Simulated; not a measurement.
# SiO2 (P3_121): Be_Si, q = −1, part 2 of 2

How does the lattice of SiO2 (P3_121) respond to Be_Si at charge −1, and which states lie at the filling edge? The model is a cell of 72 host atoms with 1 Si taken out and 1 Be put in.

Plane-wave PAW DFT, r2SCAN; relaxation and single points of a defect supercell at fixed charge in a uniform background.

So far: The starting structure; Geometry, r2SCAN.

### 3. Levels and charges at this geometry

Level of this step: plane-wave PAW DFT, r2SCAN; single point of a charged defect supercell on the structure relaxed with r2SCAN; PAW set soft_1.

Defect states can disperse in a cell of this size, so the energy is taken again at a 2×2×2 shifted mesh, on the relaxed structure. This run also reports how far each state near the gap is spread, and the spin density at the nuclei.

The sampling is now a 2×2×2 shifted mesh.

Input file qm1_M1.point/input.yaml:

```yaml
crystal:
  checkpoint: "../qm1_M1.relax.run"
  host: checkpoint
total_charge: -1
basis:
  ecutwfc: 500
  xc_grid: 2
hamiltonian:
  xc: r2scan
  pseudopotentials: { kind: paw, paw: { folder: soft_1 } }
kpoints:
  mp_grid: { grid: [2, 2, 2], shift: [0.5, 0.5, 0.5] }
magnetization:
  spin_polarized: true
  initial_magnetization: 1
  spin_locking: { lock_magnetization: hard }
scf:
  occupations: { method: fermi_dirac, width: 0.01 }
  max_iter: 100
output:
  forces: true
  eigenvalues: true
  charged_corrections:
    epsilon: [2.49, 2.49, 2.52]
    static_epsilon: [4.64, 4.64, 4.86]
    defect_position: [0.265514, 0.265514, 0.5]
  eigenstates: { localisation: true }
  populations: true
  efg: {}
checkpoint:
  read: "../qm1_M1.relax.run"
  write: "../qm1_M1.point.run"
  compress: false
  write_wavefunctions: false
  write_every: 100000
```

Launch:

```console
dft run input.yaml --threads 4 --pin off --max-ram 15073MiB --backend cpu --events-out ev --progress --plain --runs-dir out
```

Numbers of over 12 decimals in the logs are rounded to 6 here.

What it wrote:

```text
[...]
crystal.checkpoint: the structure is that of <dir>, a `relax` run, at its step 8: its result, under r2scan at a charge of -1 e; 72 atoms read, 0 with a starting moment; crystal.structure_sha256 for this input is
[...]
Crystal: 72 atoms, lattice volume = 908.797 Å³
Basis set: ecut = 500 eV, 23025 PW (Γ), exchange–correlation on 144×144×160 points (8 copies of the dense FFT grid, shifted against one another)
Bands: 264, of which v1, the nominal top of the filled ones, is band 192 counted from 1 (191 counted from 0)
Symmetry: 1 space group operations
[...]
k-points: 4 of 8 (time reversal used)
[...]
Stability of the state it starts from, as read at its close in the collinear treatment: not read, because the mixer in use, unlike msr1, does not test its closes by its own steps (another_mixer); its run was given moments
Starting moments: Σ|m| = 1 μB on 72 of 72 sites; this step starts from the density that it was given
[...]
SCF iter  10: F=-42167.104667 eV  HF=-42167.104667 eV  |F-HF|=2.91e-11  |Δ(HF+E_count)|=   1.58e-9  Δρ=3.01e-7 (↑2.57e-7 ↓3.01e-7)  dr2=2.06e-9  dr2_τ=2.92e-11  dr2_m=8.48e-11  M=1.000 μB ∫|m|=1.140 μB  ethr=3.87e-12  ⟨swp⟩=2.5  Hψ=4076  notcnv=0
SCF 1 converged in 10 iterations: F = -42167.104667 eV  dr2 = 2.06e-9
[...]
this state was not tested for a lower state beside it, because the mixer in use, unlike msr1, does not test its closes by its own steps (another_mixer; see scf.mixing.algorithm and scf.lower_state_search)
SCF converged after 10 iterations
Magnetization: 1.0000 μB (192.0000 up, 191.0000 down)
Absolute magnetization: 1.1406 μB (∫|ρ↑−ρ↓|, with the PAW one-centre terms)
[...]
Per-site moments (μB) at R_I (Å): [(-7.203199130315295e-6, 0.664970), (-0.00112908, 0.658137), (-1.2705402854199131e-5, 0.661631), [... 69 left out ...]
Free energy (F): -42167.104667 eV
[...]
Internal energy: -42167.104667 eV  (E = F + TS)
E sigma→0 (E₀):  -42167.104667 eV
Entropy (-TS):   -0.000000 eV (-0.000 meV/atom)
Fermi energy:    3.000221 (↑ 5.705047, ↓ 3.000221) eV
[...]
--- Forces (eV/Å), atoms counted from 1 ---
  atom   1  Si    -0.00076833     0.00066187     0.00233733
  atom   2  Si     0.00722790     0.00104458     0.00618156
  [... 1 atom left out ...]
  atom   4  O     -0.00572788    -0.00112160     0.00476003
  [... 4 atoms left out ...]
  atom   9  O      0.00528072     0.00502435     0.00206386
  atom  10  Be    -0.00638851    -0.00861637    -0.00293825
  [... 1 atom left out ...]
  atom  12  Si    -0.00012200     0.00045101    -0.00632268
  [... 1 atom left out ...]
  atom  14  O      0.00414117    -0.00194575    -0.00101023
  [... 1 atom left out ...]
  atom  16  O     -0.00373658    -0.00068350    -0.00440073
  [... 13 atoms left out ...]
  atom  30  Si     0.00069986    -0.00040108    -0.00216854
  [... 7 atoms left out ...]
  atom  38  Si    -0.00049277     0.00291986     0.01007872
  [... 6 atoms left out ...]
  atom  45  O     -0.00296827     0.00255934     0.00361553
  [... 27 atoms left out ...]
  max |Σ_I F_I| component: 3.84e-4 eV/Å
--- PAW observables at the nuclei: V_zz in 10²¹ V/m², potentials from the cell's mean, atoms counted from 1 ---
  [... 2 lines on atoms farther from the defect left out ...]
  atom   2  Si V_zz =    -2.775271   η = 0.3016   by run symmetry: allowed
            electrostatic potential = -1354.323449 V   contact ρ = 12845.642288 e/Å³   contact ρ_s (e/Å³): all electrons -0.135729, valence -0.131582
  [... 2 lines on atoms farther from the defect left out ...]
  atom   4  O  V_zz =    -7.951401   η = 0.3535   by run symmetry: allowed
[...]
atom   9  O  V_zz =    -5.634912   η = 0.4154   by run symmetry: allowed
[...]
atom  10  Be V_zz =    -0.135643   η = 0.6124   by run symmetry: allowed
[...]
atom  12  Si V_zz =    -2.791040   η = 0.3029   by run symmetry: allowed
[...]
atom  14  O  V_zz =    -5.538712   η = 0.4512   by run symmetry: allowed
[...]
atom  16  O  V_zz =    -7.906833   η = 0.3370   by run symmetry: allowed
[...]
atom  30  Si V_zz =    -3.242371   η = 0.3568   by run symmetry: allowed
[...]
atom  38  Si V_zz =    -3.215078   η = 0.3614   by run symmetry: allowed
[...]
atom  45  O  V_zz =    +9.195615   η = 0.1329   by run symmetry: allowed
[...]
F Makov-Payne    = n/a  (the rows are of the electrons' constant alone; dft place-levels tells what screens the charge)
[...]
--- Band table (eV; the first three rows and the last of 8) ---
[...]
[... further k-points left out ...]
--- Löwdin populations: 72 sites ---
  site symbol       q [e]    m [muB]
     0     Si      2.2037    -0.0001
     1     Si      2.2301    -0.0108
  [... 1 atom left out ...]
     3      O      6.8459     0.3020
  [... 4 atoms left out ...]
     8      O      6.9175     0.1776
     9     Be      0.3828    -0.0056
  [... 1 atom left out ...]
    11     Si      2.2303    -0.0107
  [... 1 atom left out ...]
    13      O      6.9197     0.1733
  [... 1 atom left out ...]
    15      O      6.8479     0.2986
  [... 13 atoms left out ...]
    29     Si      2.2393    -0.0067
  [... 7 atoms left out ...]
    37     Si      2.2389    -0.0069
  [... 6 atoms left out ...]
    44      O      6.7935     0.0048
  [... 27 atoms left out ...]
  spilling = 0.013722 (of n_electrons = 383.000000)
```

Run time: 4.8 min. Hardware: 4 threads of Arm Neoverse V1, shared host; peak memory 6.2 GiB; 19 min of CPU time.

Under r2SCAN at a 2×2×2 shifted mesh the largest force component on this structure is 0.01 eV/Å.

From eigenstates.tsv, first k-point; energies on the run's zero. The participation number counts the atoms that a state is spread over, of 72; bands count from 0.

```
spin  band  energy (eV)  occupation  participation  largest share on  share
down   185        1.924        1.00            7.8               O16   0.32
down   186        2.123        1.00            8.5               O16   0.18
down   187        2.231        1.00            6.4                O9   0.26
down   188        2.535        1.00            6.7               O16   0.19
down   189        2.795        1.00            6.1               O14   0.24
down   190        2.842        1.00            4.5                O9   0.33
down   191        3.158        0.00            5.4                O4   0.26
down   192        9.297        0.00           63.4               O61   0.02
down   193        9.989        0.00           53.9               O49   0.04
down   194       10.049        0.00           49.9               O13   0.04
down   195       10.248        0.00           56.1               O67   0.04
  up   186        1.786        1.00           26.2                O4   0.08
  up   187        1.908        1.00           12.0               O16   0.18
  up   188        2.264        1.00            4.7                O9   0.34
  up   189        2.275        1.00            7.1               O14   0.23
  up   190        2.378        1.00            6.6               O14   0.25
  up   191        2.533        1.00            5.3               O14   0.30
  up   192        9.289        0.00           63.6               O61   0.02
  up   193        9.983        0.00           54.2               O49   0.04
  up   194       10.039        0.00           50.4               O13   0.04
  up   195       10.241        0.00           56.3               O67   0.04
  up   196       10.735        0.00           54.2               O27   0.03
```

Under r2SCAN at the first k-point of a 2×2×2 shifted mesh, the highest filled state is spin down, spread over 4 of 72 atoms, and the lowest empty one, 0.32 eV above it, is spin down, spread over 5 of 72 atoms.

Löwdin populations of the atoms near the centre, and their excess over far atoms of the same element, which can also hold differences between inequivalent host sites (the log counts sites from 0):

```csv
atom,distance from the centre (Å),electrons,excess
Be10,0.07,0.383,-
O4,1.58,6.846,0.049
O16,1.58,6.848,0.051
O9,1.64,6.917,0.121
O14,1.64,6.920,0.123
Si2,2.97,2.230,0.025
Si12,2.98,2.230,0.025
Si38,3.01,2.239,0.034
```

The largest moments in the atoms' spheres: O4 0.22, O16 0.22, O9 0.13, O14 0.12, O6 0.02, O17 0.02 μB.

Isotropic hyperfine couplings from the contact spin densities (Fermi contact term with core polarisation, no dipolar part), the largest:

```
atom  isotope  distance from the centre (Å)  contact spin density (e/Å³)  A (MHz)
  O4      17O                          1.58                        0.274    -24.7
 O16      17O                          1.58                        0.271    -24.3
 Si2     29Si                          2.97                       -0.136     17.9
Si12     29Si                          2.98                       -0.134     17.7
  O9      17O                          1.64                        0.136    -12.2
 O14      17O                          1.64                        0.131    -11.8
Si38     29Si                          3.01                      -0.0809     10.7
Si30     29Si                          3.01                      -0.0792     10.4
Be10      9Be                          0.07                      -0.0469      4.4
 O44      17O                          4.16                       0.0220     -2.0
```

From the caveats of place-levels on the r2SCAN run of this state at a 2×2×2 shifted mesh, each cut to its opening words:

- charge −1 (1 μB): its displacements don't fall off away from the defect: farther atoms stand 0.025 Å off the host's places
- charge −1 (1 μB): flagged: stability check not made

### 4. Summary of results

```yaml
charge: −1
total_moment: 1.00 μB, locked in the input
energy_gained_in_the_first_finished_relaxation_of_this_state_as_set_up: 3.06 eV, from the randomly displaced start
largest_displacement_from_the_ideal_sites: 0.09 Å
neighbours_of_be10: O 1.59, O 1.60, O 1.62, O 1.62, Si 2.99, Si 2.99, Si 3.01, Si 3.01 Å
correction_by_place_levels_image_charge_and_alignment_r2scan: 0.55 eV
move_of_be10_off_its_site: 0.07 Å
highest_filled_state_at_the_first_k_point: spin down, spread over 4 of 72 atoms
lowest_empty_state_at_the_first_k_point: 0.32 eV above it, spin down, spread over 5 of 72 atoms
largest_moment_in_an_atom_s_sphere: 0.22 μB on O4; 1 other comes within a tenth of that
largest_contact_hyperfine_coupling: -25 MHz (17O, O4)
```

What this shows: At charge −1 the cell relaxes by 3.06 eV from its start (a figure that depends in part on that start) in its first finished relaxation; after the last one (r2SCAN) atoms stand up to 0.09 Å from the ideal sites; at the first k-point the highest filled state is spread over 4 of 72 atoms and the lowest empty one lies 0.32 eV above it. place-levels (r2SCAN) holds charge −1 at 1 μB, and puts (0/−1) at 1.32 eV and (−1/−2) at 2.65 eV above the valence top, with a gap of 6.60 eV. The energy fell by 3.055 eV from the randomly displaced start; against the sites as typed, Si12 ends farthest off, by 0.09 Å, once the mean shift is taken out. Against a neutral run at the same places, place-levels reads the difference in charge as narrow (1.26 Å where it is widest against the cell, wide from 1.48 Å); the carrier so read can be that of either run. Limits: r2SCAN makes the gap too small and tends to spread out bound carriers.

[Logs are printed without paths, hosts, clocks, repeated set-up lines and the standing remarks that a program may print on its own settings, such as how far it seeks lower states.]

[Hosts, paths, dates, database ids (printed as entryN), source tags and the programs' standing remarks are cut or masked in the printed files.]

[A defect's name tells the site on which it was built; relaxed atoms can leave that site.]

[For some hosts the program warned that the k-mesh of the response run may be too coarse for force constants and the static dielectric constant; such warnings are not shown here.]
